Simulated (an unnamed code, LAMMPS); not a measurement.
**aqueous N(CH3)4+ and I-, 4.8 mol of salt per kg of water at 300 K (210 atoms): close-ups with forces and charges**

Density of this cell: 1.23 g/cm³. The cell holds 210 atoms: 16 C, 4 N, 140 H, 46 O and 4 I. Its edges and angles: a = 13.025 Å, b = 13.025 Å, c = 13.025 Å, α = 90.0°, β = 90.0°, γ = 90.0°. 46 H2O, 4 N(CH3)4+, 4 I- placed at random, at 1.23 g/cm³; overlaps pushed apart, then 10 ps at 420 K with Joung-Cheatham ions (J. Phys. Chem. B 112, 9020 (2008)); MMFF94 bonds, angles, torsions, charges and radii (Halgren, J. Comput. Chem. 17, 490 (1996)) in harmonic and 12-6 forms; SPC/E water (Berendsen, Grigera and Straatsma, J. Phys. Chem. 91, 6269 (1987)). Snapshot after 20 ps at 300 K and fixed volume.

Computed with the unnamed code: Kohn-Sham DFT, PBE+D4, PAW (set soft_2, large core), plane waves; cutoff 420 eV, Γ point, fixed occupations. Geometry: the geometry as built.

The whole cell was solved; only parts of it are printed.

A closer look about H14, which bears the longest force: 46 atoms, nearest first, numbered in the order of the input, with positions taken from that point.

```
atom      x      y      z  distance (Å)  bonds  Löwdin charge (e)     Fx     Fy  Fz (eV/Å)
 H14   0.00   0.00   0.00          0.00      1               0.24  -1.92  -0.15      -2.81
  C4   0.57   0.38   0.76          1.02      4              -0.38  -1.34  -0.21       2.03
 H12  -0.18   0.32   1.61          1.65      1               0.22   1.51  -0.12      -0.35
 H13   0.86   1.40   0.62          1.76      1               0.25   0.61   0.42      -0.12
  N2   1.64  -0.63   0.78          1.92      4               0.14   1.37  -0.23       2.51
 H11   0.44  -2.17  -0.07          2.22      1               0.21  -0.61  -0.03      -0.12
  C3   1.09  -2.05   0.79          2.46      4              -0.34   1.63   0.69      -1.37
  C1   2.64  -0.42  -0.30          2.69      4              -0.34   1.04  -1.34      -1.02
  H8   2.29  -0.91  -1.28          2.77      1               0.20   0.32   1.09       1.15
 H10   0.65  -2.21   1.75          2.89      1               0.23  -0.64  -0.37       0.59
  H7   2.91   0.64  -0.33          3.00      1               0.23  -0.43   0.26      -0.48
  C5   2.38  -0.53   2.13          3.24      4              -0.34   1.64   0.54      -1.79
  H9   1.97  -2.69   0.60          3.39      1               0.22  -0.31   0.04       0.44
 H17   1.70  -0.83   2.87          3.43      1               0.23  -0.84  -0.34       1.25
H197   0.46   0.03  -3.52          3.55      1               0.40   0.38   1.10      -0.48
 H16   2.70   0.51   2.27          3.56      1               0.22  -0.16  -0.17       0.02
O132  -2.63   2.07  -1.24          3.57      2              -0.71   0.57   0.65      -0.40
H134  -1.96   2.76  -1.51          3.71      1               0.40  -0.94  -0.93       0.25
  H6   3.62  -0.92  -0.05          3.74      1               0.22  -1.16   0.07      -0.12
 H98  -3.43   1.51   0.24          3.76      1               0.40  -0.07   0.01       0.39
 H97  -3.45   0.67   1.64          3.87      1               0.40  -0.22   0.55      -0.28
H196   1.06   1.55  -3.44          3.92      1               0.39   0.25  -0.32       0.33
 H15   3.28  -1.18   2.06          4.05      1               0.21  -0.58   0.18       0.24
H133  -3.06   1.69  -2.06          4.06      1               0.38   0.40   0.07       0.20
O117   1.66   2.82  -2.41          4.07      2              -0.71  -0.17   0.39      -0.04
H172  -1.89  -0.49   3.70          4.18      1               0.38  -0.26  -0.36       0.47
O195   0.97   0.73  -4.01          4.19      2              -0.64  -0.56  -0.86       0.66
H179   0.02  -3.67  -2.17          4.27      1               0.36   0.27  -0.72       0.18
 O96  -3.90   1.38   1.11          4.29      2              -0.67   0.58  -0.67      -0.16
O171  -2.76  -0.11   3.39          4.37      2              -0.72  -0.96   0.16      -0.16
H128  -3.20  -3.09   0.08          4.45      1               0.38  -0.67   0.51      -0.57
H118   0.97   3.54  -2.52          4.45      1               0.36   0.78  -0.09       0.19
I209  -2.00  -2.47  -3.16          4.48      0              -0.49   0.37   0.00       0.25
 O78   0.78   1.20   4.26          4.49      2              -0.68   0.88   0.34       0.07
H127  -3.62  -2.33  -1.31          4.50      1               0.36   0.15  -0.47       0.85
O150   0.90   4.39   0.71          4.54      2              -0.70   0.10   0.35      -0.66
H119   2.50   3.23  -2.07          4.58      1               0.40  -0.66  -0.29      -0.02
 H92  -0.04  -0.25   4.62          4.63      1               0.38  -0.36  -0.10       0.39
H187  -3.46  -0.30  -3.08          4.64      1               0.37  -0.44   0.64      -0.30
O177   0.76  -4.25  -1.82          4.69      2              -0.67  -0.41  -0.09      -0.08
O126  -3.94  -2.61  -0.40          4.74      2              -0.69   0.46  -0.10       0.01
 H83   0.84  -4.73  -0.08          4.80      1               0.37  -1.04   0.12       0.61
H125   1.80   3.87   2.21          4.80      1               0.38   1.29  -0.43       0.06
H116  -3.35   2.85   1.95          4.81      1               0.37   0.83   0.20       0.27
 H82  -0.49  -4.71   0.88          4.82      1               0.36   0.92  -0.11      -0.14
H205   2.51   0.09  -4.12          4.82      1               0.38   0.36   0.21      -0.20
```

The column of bonds counts only the pairs H-O within 1.21 Å, H-C within 1.34 Å, C-N within 1.79 Å; other neighbours, such as metal atoms beside each other in a compound, aren't counted, and periodic images can show an atom twice.

Local excerpt of 46 atoms (numbers count through the whole input) about N53, one of the 4 N atoms; x, y, z are measured from there.

```
atom      x      y      z  distance (Å)  bonds  Löwdin charge (e)     Fx     Fy  Fz (eV/Å)
 N53   0.00   0.00   0.00          0.00      4               0.14   0.05   1.40      -1.42
 C55  -0.64  -0.75   1.09          1.47      4              -0.34   0.97   0.00       0.69
 C52   1.28  -0.66  -0.44          1.50      4              -0.34  -0.37  -0.87       0.41
 C54   0.38   1.37   0.58          1.53      4              -0.33  -1.13  -0.32      -0.25
 C56  -0.96   0.08  -1.27          1.59      4              -0.33  -0.40  -0.42       1.78
 H64  -0.67  -1.77   0.78          2.05      1               0.22  -0.62  -0.62       0.03
 H65   0.10  -0.69   1.94          2.06      1               0.21  -0.91  -0.12      -0.34
 H57   1.02  -1.69  -0.70          2.09      1               0.21  -0.10  -0.11      -0.37
 H63  -1.60  -0.27   1.34          2.10      1               0.22   0.16  -0.34       0.11
 H62   1.00   1.16   1.46          2.12      1               0.21  -0.12  -0.01       0.10
 H58   1.93  -0.77   0.45          2.13      1               0.22   0.14   0.64      -0.66
 H60   0.98   1.89  -0.15          2.14      1               0.24  -0.10   0.51      -0.28
 H61  -0.59   1.88   0.87          2.15      1               0.20   1.07  -0.24      -0.33
 H59   1.68  -0.15  -1.34          2.15      1               0.22   0.17  -0.04       0.75
 H68  -1.16  -0.97  -1.58          2.19      1               0.21   0.30   0.73       0.12
 H67  -0.51   0.70  -2.03          2.21      1               0.23   0.24   0.01      -0.12
 H66  -1.93   0.55  -0.94          2.22      1               0.22   0.82  -0.32      -0.16
 H91  -1.90   3.16  -0.60          3.74      1               0.37   0.14   0.48      -0.40
 O90  -1.44   3.21  -1.49          3.82      2              -0.73   0.23  -0.12      -0.32
H170  -0.54  -3.93  -1.20          4.14      1               0.37   0.45  -0.97      -0.12
H131  -2.75   2.83   1.60          4.26      1               0.33  -0.49   0.37      -0.60
H146   3.29   1.34  -2.36          4.27      1               0.37   0.51   0.30       0.32
O144   3.45   1.95  -1.59          4.27      2              -0.73   0.49   0.09      -0.13
 H92  -0.88   4.03  -1.53          4.40      1               0.38  -0.36  -0.10       0.39
 H71   3.08   2.14   2.33          4.41      1               0.40   0.69  -0.40       0.69
O189  -2.46  -3.48  -1.22          4.44      2              -0.71  -0.18  -0.01       0.68
 H33   2.66  -3.55  -0.06          4.44      1               0.22   0.59   0.22      -0.18
O129  -2.92   3.30   0.73          4.46      2              -0.69   0.15  -0.36       0.64
H191  -2.33  -3.22  -2.18          4.53      1               0.38  -0.28  -0.65       0.24
 O69   3.48   1.31   2.72          4.61      2              -0.69   0.21   0.32       0.18
H142   4.47  -0.31  -1.45          4.71      1               0.39   0.07  -0.93       0.96
O168   0.18  -4.62  -1.11          4.75      2              -0.74  -0.43   0.46      -0.21
H122   3.13   3.52  -0.69          4.76      1               0.39  -0.75   0.53       0.42
O141   4.48  -1.23  -1.06          4.76      2              -0.68   0.43   0.45       0.22
H179  -0.81   0.61   4.70          4.81      1               0.36   0.27  -0.72       0.18
H112   4.11  -0.50   2.48          4.83      1               0.39   0.46  -0.83      -0.45
 H17   0.86   3.46  -3.29          4.85      1               0.23  -0.84  -0.34       1.25
 H10  -0.18   2.08  -4.41          4.88      1               0.23  -0.64  -0.37       0.59
H160   2.91  -0.71  -3.85          4.88      1               0.40   0.61   0.22      -0.08
 H86   1.01  -1.29  -4.63          4.91      1               0.38   0.06  -1.20      -0.11
H178  -0.28  -0.92   4.85          4.94      1               0.36  -0.31   0.56      -0.37
O120   2.56   4.23  -0.27          4.95      2              -0.76   0.37  -0.08      -0.12
O159   3.41   0.12  -3.59          4.95      2              -0.71   0.36  -0.03      -0.21
 H88  -3.50  -3.54   0.29          4.99      1               0.39   0.38   0.14       0.71
I209  -2.83   1.82   3.71          5.00      0              -0.49   0.37   0.00       0.25
H143   4.86  -1.20  -0.13          5.01      1               0.40  -0.61   0.40      -0.95
```

The column of bonds counts only the pairs H-O within 1.21 Å, H-C within 1.34 Å, C-N within 1.79 Å; other neighbours, such as metal atoms beside each other in a compound, aren't counted, and periodic images can show an atom twice.

Local excerpt of 46 atoms (numbers count through the whole input) about H166, picked at random; x, y, z are measured from there.

```
atom      x      y      z  distance (Å)  bonds  Löwdin charge (e)     Fx     Fy  Fz (eV/Å)
H166   0.00   0.00   0.00          0.00      1               0.40   1.01  -0.72      -0.36
O165   0.60  -0.44  -0.66          1.00      2              -0.69  -0.12   0.18       0.32
H167   1.54  -0.43  -0.33          1.63      1               0.36  -0.92   0.54       0.07
O156  -1.17  -0.26   1.93          2.27      2              -0.70  -0.37   0.26       0.02
 H70  -2.37   0.39   0.25          2.42      1               0.38  -0.83   0.12      -0.48
 H77   0.81  -2.30  -1.21          2.72      1               0.38  -0.33  -0.84      -0.58
H158  -1.13   0.62   2.40          2.73      1               0.38  -0.48  -1.17      -0.23
H155  -0.25   0.45  -2.69          2.74      1               0.41  -0.15  -0.44      -1.16
 H50   0.64  -2.44   1.15          2.77      1               0.20   0.87  -0.61       1.38
H112  -2.50  -1.68  -0.60          3.07      1               0.39   0.46  -0.83      -0.45
H157  -1.95  -0.78   2.27          3.09      1               0.40   0.54   1.02      -0.08
 O69  -3.13   0.13  -0.35          3.15      2              -0.69   0.21   0.32       0.18
H113  -1.30  -2.73  -0.93          3.16      1               0.38  -0.83   0.32       0.01
H127   1.95   0.77   2.49          3.26      1               0.36   0.15  -0.47       0.85
 O75   0.46  -3.17  -1.55          3.56      2              -0.72   0.20   0.47       0.36
O111  -2.29  -2.63  -0.84          3.58      2              -0.73   0.43   0.55       0.13
H187   2.12   2.80   0.72          3.59      1               0.37  -0.44   0.64      -0.30
O153  -0.60   0.16  -3.58          3.63      2              -0.70   0.75   0.32       0.33
I209   3.58   0.64   0.63          3.69      0              -0.49   0.37   0.00       0.25
 C39   1.13  -2.82   2.13          3.70      4              -0.33   0.66  -0.34      -1.25
 H71  -3.53   0.96  -0.75          3.74      1               0.40   0.69  -0.40       0.69
 H51   0.87  -2.14   2.94          3.74      1               0.22  -0.07   0.10       0.08
O126   1.64   0.50   3.40          3.81      2              -0.69   0.46  -0.10       0.01
H188   0.79   3.75   0.74          3.90      1               0.35   0.34  -0.62       0.23
O186   1.76   3.72   0.53          4.15      2              -0.67   0.04   0.01       0.28
I210  -1.45   3.55   1.64          4.17      0              -0.57  -0.07   0.01       0.05
H175   0.23   1.13   4.05          4.21      1               0.38   0.00   0.60      -0.28
 H49   2.25  -2.95   2.06          4.24      1               0.21  -0.94   0.33      -0.22
H106  -4.01  -0.61   1.27          4.25      1               0.38  -0.54  -0.10       0.94
H130   2.56   2.49  -2.35          4.28      1               0.39   0.05   0.04      -0.16
H131   3.66   1.66  -1.47          4.28      1               0.33  -0.49   0.37      -0.60
H154   0.10   0.32  -4.28          4.29      1               0.38  -0.69   0.02       0.80
 H76   1.22  -3.73  -1.87          4.35      1               0.39  -0.38   0.63       0.60
H143  -1.75  -2.37  -3.20          4.36      1               0.40  -0.61   0.40      -0.95
 H47  -1.36  -3.94   1.46          4.42      1               0.22   0.17   0.57      -0.40
H128   2.38   0.02   3.87          4.55      1               0.38  -0.67   0.51      -0.57
 H46  -1.14  -3.12   3.17          4.59      1               0.19  -0.02  -1.70      -1.60
O198   1.29   3.53  -2.79          4.68      2              -0.72  -0.05   0.51       0.21
H206  -3.34   3.31  -0.03          4.71      1               0.35  -0.55  -0.37      -0.22
O129   3.49   2.12  -2.34          4.71      2              -0.69   0.15  -0.36       0.64
O174  -0.64   1.36   4.48          4.73      2              -0.71  -0.16   0.42       0.03
O105  -4.09  -0.82   2.25          4.74      2              -0.74   0.20   0.21      -0.10
 C38  -0.94  -4.04   2.45          4.81      4              -0.34  -0.44   1.00       2.66
H176  -0.96   2.25   4.16          4.83      1               0.39   0.63  -0.92       0.17
 N36   0.56  -4.18   2.44          4.87      4               0.15  -0.48  -0.86       0.04
 H41   0.62  -4.83   0.48          4.89      1               0.22  -0.36   0.26      -0.47
```

The column of bonds counts only the pairs H-O within 1.21 Å, H-C within 1.34 Å, C-N within 1.79 Å; other neighbours, such as metal atoms beside each other in a compound, aren't counted, and periodic images can show an atom twice.

Length of the force by element:

```
element  coordination  atoms  mean length of the force (eV/Å)  spread   least   most
      C           all     16                             1.89   0.707   0.818   3.07
      H           all    140                            0.931   0.432   0.142   3.40
      I           all      4                            0.326   0.143  0.0847  0.444
      N           all      4                             1.84   0.695   0.985   2.87
      O           all     46                            0.598   0.220  0.0608   1.22
```

Löwdin charges by element (they lack the spilled electrons, 0.030 e an atom on average):

```
element  coordination  atoms  mean charge (e)  spread   least    most
      C           all     16           -0.345  0.0144  -0.378  -0.328
      H           all    140            0.326  0.0782   0.193   0.407
      I           all      4           -0.550   0.054  -0.631  -0.495
      N           all      4            0.146  0.0066   0.136   0.153
      O           all     46           -0.701  0.0245  -0.761  -0.641
```

The force components of 0.63 eV/Å r.m.s. hold both thermal displacement and the mismatch between the potential that made the cell and DFT, above all in bond lengths inside molecules. The network of contacts between molecules at the start is that of the classical potential that made the cell, and needn't be the one that DFT or experiment would give. The density was typed from a rule of thumb and may lie off the real one at this temperature. Only the Γ point is sampled, in a cell whose shortest periodic width is 13 Å. The Löwdin charges lack the electrons that the projection spills, 0.030 e an atom on average.

Run time: 25 s on 8 threads of Intel Xeon Platinum 8259CL at 2.50GHz (Skylake/Cascade Lake), shared host (unnamed code, SCF and DOS, PBE+D4, H70C8I2N2O23, 210 atoms, k-mesh 1×1×1, cutoff 420 eV).

[Logs are printed without paths, hosts, clocks, repeated set-up lines and the standing remarks that a program may print on its own settings, such as how far it seeks lower states.]

[Hosts, paths, dates, database ids (printed as entryN), source tags and the programs' standing remarks are cut or masked in the printed files.]

[The MMFF94 radii named for the starting cell were scaled by 0.96; in molecules described by MMFF94, hydrogen bound to N, O or S took a small fixed 12-6 site in their place.]
